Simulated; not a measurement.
**Moving the knobs of a GW run on BaTiO3 (Pm-3m)**

Aim: change settings of a G0W0 run on BaTiO3 (Pm-3m) and see what moves.

Program: an electronic-structure code. Level of theory: G0W0 on PBE, plane waves, PAW; PAW set soft_1. Results are calculated unless marked as measured.

## Step 1: The starting structure

The structure is cubic, space group Pm-3m (No. 221). The conventional cell has a = 4.006 Å, b = 4.006 Å, c = 4.006 Å, α = 90.00°, β = 90.00°, γ = 90.00°. Nearest to Ba lie 12 O at 2.83 Å. Nearest to Ti lie 6 O at 2.00 Å. Nearest to O lie 2 Ti at 2.00 Å and 4 Ba at 2.83 Å. Farther neighbours and most contacts between anions are not listed.

The cell and positions come from the Crystallography Open Database and are kept as given unless a step says otherwise. Spin-orbit coupling is left out unless a step names it.

## Step 2: The base run: 4×4×4 mesh, 145 empty bands, screening to 100 eV, PAW set soft_1 files

Now the one-shot GW correction: screening in the RPA, then the self-energy of the levels asked for. This step takes PAW set soft_1 files.

The input, input.yaml:

```yaml
crystal:
  lattice:
    - [4.006, 0.0, 0.0]
    - [0.0, 4.006, 0.0]
    - [0.0, 0.0, 4.006]
  atoms:
    - { symbol: Ba, position: [0.5, 0.5, 0.5] }
    - { symbol: Ti, position: [0.0, 0.0, 0.0] }
    - { symbol: O, position: [0.5, 0.0, 0.0] }
    - { symbol: O, position: [0.0, 0.5, 0.0] }
    - { symbol: O, position: [0.0, 0.0, 0.5] }
kpoints:
  mp_grid: { grid: [4, 4, 4] }
hamiltonian:
  xc: pbe
  pseudopotentials: { kind: paw, paw: { folder: soft_1 } }
scf:
  occupations: { method: fixed }
gw:
  n_empty_bands: 145
  ecut_chi: 100
  qp_bands: [v2, c2]
  qp_kpoints: band_edges
  screening: { model: contour_deformation }
```

The run is started by

```sh
> dft run input.yaml --threads 2 --pin off --max-ram 73728MiB --backend cuda --events-out ev --progress --plain --runs-dir out --devices 1 --max-vram 13GiB
```

Numbers of over 12 decimals in the logs are rounded to 6 here.

Output:

```text
GPUs: using 1 of 1 available (devices: 1).
Engine: dft, x86_64-unknown-linux-gnu
Pseudopotentials: kind: paw
Pseudopotential: Ba, paw, valence charge 10, recommended cutoff 420 eV (normal), soft_1/Ba.paw
Pseudopotential: Ti, paw, valence charge 12, recommended cutoff 420 eV (normal), soft_1/Ti.paw
Pseudopotential: O, paw, valence charge 6, recommended cutoff 420 eV (normal), soft_1/O.paw
Functional definition: PBE
  parameter kappa = 0.804
  parameter beta = 0.066725
  exchange = pbe_x(kappa = kappa, mu = beta*pi^2/3)
  correlation = pbe_c(beta = beta)
device memory: the entry about to start is reckoned to put 0.6 GiB on a device that reports 35.8 GiB free (of which the cap on the GPU budget leaves the run 13.0 GiB)
GPU FFT provider: cuFFT
GPU libraries: cuBLAS 13.8.2, cuFFT 12.4.0, cuSOLVER 12.3.4
Crystal: 5 atoms, lattice volume = 64.288 Å³
Basis set: ecut = 420 eV, 1237 PW (Γ)
Bands: 25, of which v1, the nominal top of the filled ones, is band 20 counted from 1 (19 counted from 0)
Symmetry: 48 space group operations
Space group: Pm-3m (ITA 221), of the structure as read, at distance tolerance 4.0e-5 Å
k-points: 10 of 64
Non-local potential: Ba, projectors of the file, l = 0: 3, l = 1: 2, l = 2: 2, l = 3: 2
Non-local potential: Ti, projectors of the file, l = 0: 3, l = 1: 2, l = 2: 3, l = 3: 1
Non-local potential: O, projectors of the file, l = 0: 2, l = 1: 2, l = 2: 1
PAW form: soft (Blöchl's): semilocal exchange-correlation on the pseudo side does not see the compensation charge
PAW one-centre angular grid: Ba, 194 points (default); XC on 64 Gauss nodes
PAW one-centre angular grid: Ti, 590 points (default); XC on 64 Gauss nodes
PAW one-centre angular grid: O, 110 points (default); XC on 64 Gauss nodes
Initial density: superposition of atomic densities (chi_scale 0.1, normalization cell, long waves kept (reshape's long-wave potential 0.00 eV rms))
Initial wavefunctions: pseudopotential atomic-orbital guess
GPU buffer pool allocated for 19683 grid points (all kernels)
GPU transforms: local potential and band sums: pruned to the plane-wave sphere, on 27×27×27
Functional: x = pbe(κ = 0.804, μ = 0.219515), c = pbe(β = 0.066725)
SCF iter   1: F=—  HF=-10160.049957 eV  |F-HF|=—  |Δ(HF+E_count)|=         —  Δρ=5.09e-2  dr2=2.06e0  ethr=3.10e-3  ⟨swp⟩=4.5  Hψ=957  notcnv=0  defer=17
preconditioner: auto → Resta (q_TF=auto, 2.521 Å⁻¹)  ε∞=5.8  [insulator: Δε(μ)=2.348 eV  Ē_g=11.561 eV  n_scr=18 (ndim 8)  ℏωp=25.4 eV  f_vac=0.000  ε∞_Penn≈5.8]
SCF iter   2: F=—  HF=-10159.753018 eV  |F-HF|=—  |Δ(HF+E_count)|=   2.97e-1  Δρ=2.44e-2  dr2=4.40e-1  ethr=3.10e-3  ⟨swp⟩=3.1  Hψ=526  notcnv=0  defer=11
[...]
E_xc         = -532.782574
  E_vxc        = -552.554998  (∫ρ·V_xc dr)
  E_paw        = -6722.302124  (= ΣΔE_a)
  E_vpaw       = -340.441592  (= ΣTr[D̂ρ^β])
  E_aug_tail   = 0.002149  (compensation charges beyond the density's cutoff)
  E_ewald      = -2818.406203
  E_smearing   = -0.000000  (= −TS)
  E_closure    = -0.000000  (closes the sum)
  Σ components = -10159.715939   (vs F -10159.715939, Δ=0.00e0)
--- Band table (eV; the first three rows and the last of 10) ---
  k-point 0: bands = [... 16 lower, 9.1355, 10.1341, 10.1341, 10.1341, 12.0283, 12.0283, 12.0283, 14.1698, ... 1 higher]
  k-point 1: bands = [... 16 lower, 8.7298, 9.0479, 9.8070, 9.8070, 12.0900, 12.9724, 12.9724, 14.1722, ... 1 higher]
  k-point 2: bands = [... 16 lower, 8.4306, 8.4306, 9.5693, 9.5693, 12.1541, 13.7397, 13.7397, 14.1745, ... 1 higher]
  k-point 9: bands = [... 16 lower, 7.8966, 10.2372, 10.2372, 10.2372, 14.4133, 14.4133, 14.4133, 17.0654, ... 1 higher]
--- G₀W₀: contour deformation, 7 samples at zero and on the imaginary axis and 1 off it, 64 q-points, 145 empty bands' worth ---
  eigenvalues of the whole cell's RPA ε∞ on this k-mesh (on a slab, of 1 + 4πα/V) = 7.0639, 7.0639, 7.0639; static W/v taken at q = 0 is 0.141564
  bands read: the sum over 165 bands ends inside a degenerate multiplet in 1 slot, whose members it reads at an even weight; the widest, k=1: bands 165 to 166 (counted from 1) at 1/2 each
  gw.qp_kpoints: band_edges: 9 of 10 stored k-points solved, in 1 pass; an edge of the gap read off the rows below is read off those points alone
    valence top: of the k-points left out ik 6 came nearest to being solved in a further pass, in band 20 (counted from 1, as in the quasiparticle table): it holds the edge there only if its correction is more favourable than any solved in that band by at least 0.575 eV; those differ by 0.062 eV
    conduction bottom: of the k-points left out ik 6 came nearest to being solved in a further pass, in band 21 (counted from 1, as in the quasiparticle table): it holds the edge there only if its correction is more favourable than any solved in that band by at least 1.385 eV; those differ by 0.071 eV
    ik  band        ε_KS         Σx   Σc(E_QP)       V_xc       Z   E_QP_lin       E_QP  E_QP is
     0    19     10.1341   -26.0321     4.6372   -21.2782  0.7209    10.0172    10.0175  root
     0    20     10.1341   -26.0321     4.6372   -21.2782  0.7209    10.0172    10.0175  root
     0    21     12.0283   -12.6294    -6.4160   -20.2840  0.7280    13.3062    13.2670  root
     0    22     12.0283   -12.6294    -6.4160   -20.2840  0.7280    13.3062    13.2670  root
     1    19      9.8070   -25.6946     4.5876   -20.9726  0.7181     9.6722     9.6726  root
     1    20      9.8070   -25.6946     4.5876   -20.9726  0.7181     9.6722     9.6726  root
     1    21     12.0900   -12.7517    -6.5083   -20.5201  0.7254    13.3917    13.3500  root
     1    22     12.9724   -14.1585    -6.3606   -21.7815  0.7056    14.2840    14.2347  root
[...]
9    19     10.2372   -25.8486     4.9522   -20.7734  0.7098    10.1139    10.1142  root
     9    20     10.2372   -25.8486     4.9522   -20.7734  0.7098    10.1139    10.1142  root
     9    21     14.4133   -14.7030    -7.6966   -23.7019  0.6588    15.7997    15.7155  root
     9    22     14.4133   -14.7030    -7.6966   -23.7019  0.6588    15.7997    15.7155  root
[key lines of the parts left out:]
SCF converged after 8 iterations
Free energy (F): -10159.715939 eV
Fermi energy:    10.237247 eV
```

Run time: 11 s. Hardware: 1 × NVIDIA H100 80GB HBM3 (shared by 6 runs) with 2 threads of AMD EPYC 7R13 (Zen 3), shared host; peak memory 1.1 GiB.

Numbers from this step:

```
bands summed                                 : 165
RPA ε∞ on this mesh (eigenvalues)            : 7.064, 7.064, 7.064
plane waves in the screening matrix          : 147
q-points in the mesh                         : 64
G0W0 gap on the mesh                         : 3.153 eV
k of the valence top                         : -0.5, -0.5, -0.5
k of the conduction bottom                   : 0, 0, 0
starting gap on the mesh                     : 1.791 eV
Z at the valence top                         : 0.7098
Z at the conduction bottom                   : 0.7280
least direct G0W0 gap on the computed points : 3.250 eV
```

The gap on the mesh goes from 1.79 eV to 3.15 eV, a correction of +1.36 eV. Between the two edge states, bare exchange in place of the xc potential would open the gap by 12.73 eV, and correlation takes back 11.37 eV.

## Step 3: Variant: larger pair-density box

Edit input.yaml of step 2 so:

```diff
@@ -24 +24,2 @@
   screening: { model: contour_deformation }
+  ecutfock_ratio: 2
```

Output:

```text
GPUs: using 1 of 1 available (devices: 1).
[...]
GPU FFT provider: cuFFT
GPU libraries: cuBLAS 13.8.2, cuFFT 12.4.0, cuSOLVER 12.3.4
Crystal: 5 atoms, lattice volume = 64.288 Å³
Basis set: ecut = 420 eV, 1237 PW (Γ)
Bands: 25, of which v1, the nominal top of the filled ones, is band 20 counted from 1 (19 counted from 0)
[... 1 set-up line as in the run before ...]
[...]
k-points: 10 of 64
[...]
GPU buffer pool allocated for 19683 grid points (all kernels)
[...]
SCF iter   1: F=—  HF=-10160.049957 eV  |F-HF|=—  |Δ(HF+E_count)|=         —  Δρ=5.09e-2  dr2=2.06e0  ethr=3.10e-3  ⟨swp⟩=4.5  Hψ=957  notcnv=0  defer=17
[...]
SCF iter   8: F=-10159.715939 eV  HF=-10159.715939 eV  |F-HF|=4.77e-8  |Δ(HF+E_count)|=   1.09e-6  Δρ=9.41e-6  dr2=7.39e-8  ethr=2.50e-10  ⟨swp⟩=6.9  Hψ=1171  notcnv=0
SCF 1 converged in 8 iterations: F = -10159.715939 eV  dr2 = 7.39e-8
[...]
NSCF: frozen V_eff on 10 k-points, pencils in batches of 32, up to order 100
[...]
NSCF: frozen V_eff on 10 k-points
G₀W₀ screening: q 1/10
[... further progress lines ...]
SCF converged after 8 iterations
Free energy (F): -10159.715939 eV
[...]
Internal energy: -10159.715939 eV  (E = F + TS)
E sigma→0 (E₀):  -10159.715939 eV
Fermi energy:    10.237247 eV
[...]
--- Band table (eV; the first three rows and the last of 10) ---
  k-point 0: bands = [... 16 lower, 9.1355, 10.1341, 10.1341, 10.1341, 12.0283, 12.0283, 12.0283, 14.1698, ... 1 higher]
  k-point 1: bands = [... 16 lower, 8.7298, 9.0479, 9.8070, 9.8070, 12.0900, 12.9724, 12.9724, 14.1722, ... 1 higher]
  k-point 2: bands = [... 16 lower, 8.4306, 8.4306, 9.5693, 9.5693, 12.1541, 13.7397, 13.7397, 14.1745, ... 1 higher]
  k-point 9: bands = [... 16 lower, 7.8966, 10.2372, 10.2372, 10.2372, 14.4133, 14.4133, 14.4133, 17.0654, ... 1 higher]
[...]
0    19     10.1341   -26.0321     4.6372   -21.2782  0.7209    10.0172    10.0175  root
     0    20     10.1341   -26.0321     4.6372   -21.2782  0.7209    10.0172    10.0175  root
     0    21     12.0283   -12.6294    -6.4160   -20.2840  0.7280    13.3062    13.2670  root
     0    22     12.0283   -12.6294    -6.4160   -20.2840  0.7280    13.3062    13.2670  root
     1    19      9.8070   -25.6946     4.5876   -20.9726  0.7181     9.6722     9.6726  root
     1    20      9.8070   -25.6946     4.5876   -20.9726  0.7181     9.6722     9.6726  root
     1    21     12.0900   -12.7517    -6.5083   -20.5201  0.7254    13.3917    13.3500  root
     1    22     12.9724   -14.1585    -6.3606   -21.7815  0.7056    14.2840    14.2347  root
[...]
9    19     10.2372   -25.8486     4.9522   -20.7734  0.7098    10.1139    10.1142  root
     9    20     10.2372   -25.8486     4.9522   -20.7734  0.7098    10.1139    10.1142  root
     9    21     14.4133   -14.7030    -7.6966   -23.7019  0.6588    15.7997    15.7155  root
     9    22     14.4133   -14.7030    -7.6966   -23.7019  0.6588    15.7997    15.7155  root
```

The job ended after 6.1 s (1 × NVIDIA H100 80GB HBM3 (shared by 6 runs) with 2 threads; peak memory 1.1 GiB).

The G0W0 gap on the mesh is 3.153 eV.

Against the base:

| setting | base | variant |
| --- | --- | --- |
| ecutfock ratio | - | 2 |

| quantity | variant | base |
| --- | --- | --- |
| starting gap on the mesh | 1.791 | 1.791 |
| G0W0 gap on the mesh | 3.153 | 3.153 |
| least direct G0W0 gap on the computed points | 3.250 | 3.250 |
| Z at the valence top | 0.710 | 0.710 |
| Z at the conduction bottom | 0.728 | 0.728 |

## Step 4: Summary of results

| Item | Value |
| --- | --- |
| base | 3.15 eV, 11 s |
| larger pair-density box | 3.15 eV, 6.1 s |

Larger pair-density box: the gap moves by +0.00 eV. All runs here use a coarse mesh and modest cutoffs; they test settings and are not final values. The 4×4×4 mesh is coarse for this cell (its supercell is 16 Å along the shortest edge). The RPA ε∞ on it, from the PBE start, is 7.06; such meshes misread the long-range screening, most where the gap is narrow. This is the ideal cubic cell; many perovskites, halides above all, are cubic only on average, and local tilts or off-centring can widen the gap. The many-body steps are scalar-relativistic: spin-orbit coupling is not in them.

[Paths, hosts, dates, memory and timing lines, banners, echoed tables and standing remarks are left out of the program output.]

[Logs are printed without paths, hosts, clocks, repeated set-up lines and the standing remarks that a program may print on its own settings, such as how far it seeks lower states.]

[Runs of the session that timed out or met a known fault of the program may be left out.]

[Cells called generated may have been cut or substituted from an entry of the Crystallography Open Database or the Materials Project.]

[Hosts, paths, dates, database ids (printed as entryN), source tags and the programs' standing remarks are cut or masked in the printed files.]
